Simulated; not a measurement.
Records of electronic-structure calculations.

## TaNi3: parallel and opposed starts

The structure is tetragonal, space group I4/mmm (No. 139). Conventional cell: a = 3.627 Å, b = 3.627 Å, c = 7.455 Å, α = 90.00°, β = 90.00°, γ = 90.00°. Nearest to Ta lie 12 Ni at 2.56 to 2.60 Å. Nearest to Ni lie 8 Ni at 2.56 to 2.60 Å and 4 Ta at 2.60 Å. Nearest to Ni lie 4 Ta at 2.56 Å and 8 Ni at 2.60 Å. Farther neighbours are not listed.

```xyz
4
Lattice="-1.8135 1.8135 3.7275 1.8135 -1.8135 3.7275 1.8135 1.8135 -3.7275" Properties=species:S:1:pos:R:3 pbc="T T T"
Ta    0.0000    0.0000    0.0000
Ni    0.0000    1.8135    1.8638
Ni    1.8135    0.0000    1.8638
Ni    0.0000    0.0000    3.7275
```

```yaml
method: PBEsol; plane-wave spin-polarised DFT, collinear, PAW, self-consistent single point; PAW set soft_1 (and 1 further level or step)
program: unnamed code
settings_of_one_run: cutoff 420 eV, 16×16×16 k-mesh, Fermi-Dirac occupations, smearing width 0.1 eV, search for lower states off, start orbitals atoms, PAW set soft 1
cost: 2 runs, 2 min in all on 4 threads of Intel Xeon Platinum 8259CL at 2.50GHz (Skylake/Cascade Lake), shared host (the runs of this entry)
notes: The program’s warnings: seeded moment not kept. Functional: PBEsol. The cell is a database entry; whether it is the phase that this substance takes at low temperature was not checked, so the results belong to this structure alone. The program’s own search for lower states was off in the run that this rests on.
lowest_state_found: non-magnetic
starts_that_kept_a_moment: 0 of 2
```

None of the 2 starts keeps a moment, so these runs find no magnetism at this level; orders in larger cells may still exist. The runs' energies spread over under 0.001 meV an atom.

[Logs and program files are shortened in this print: banners, set-up blocks, solver, clock and traceback lines can be left out without a mark of their own.]

[Logs are printed without paths, hosts, clocks, repeated set-up lines and the standing remarks that a program may print on its own settings, such as how far it seeks lower states.]

[Hosts, paths, dates, database ids (printed as entryN), source tags and the programs' standing remarks are cut or masked in the printed files.]

[Where a cell is said to come from a database of computed structures, the database is the Materials Project.]
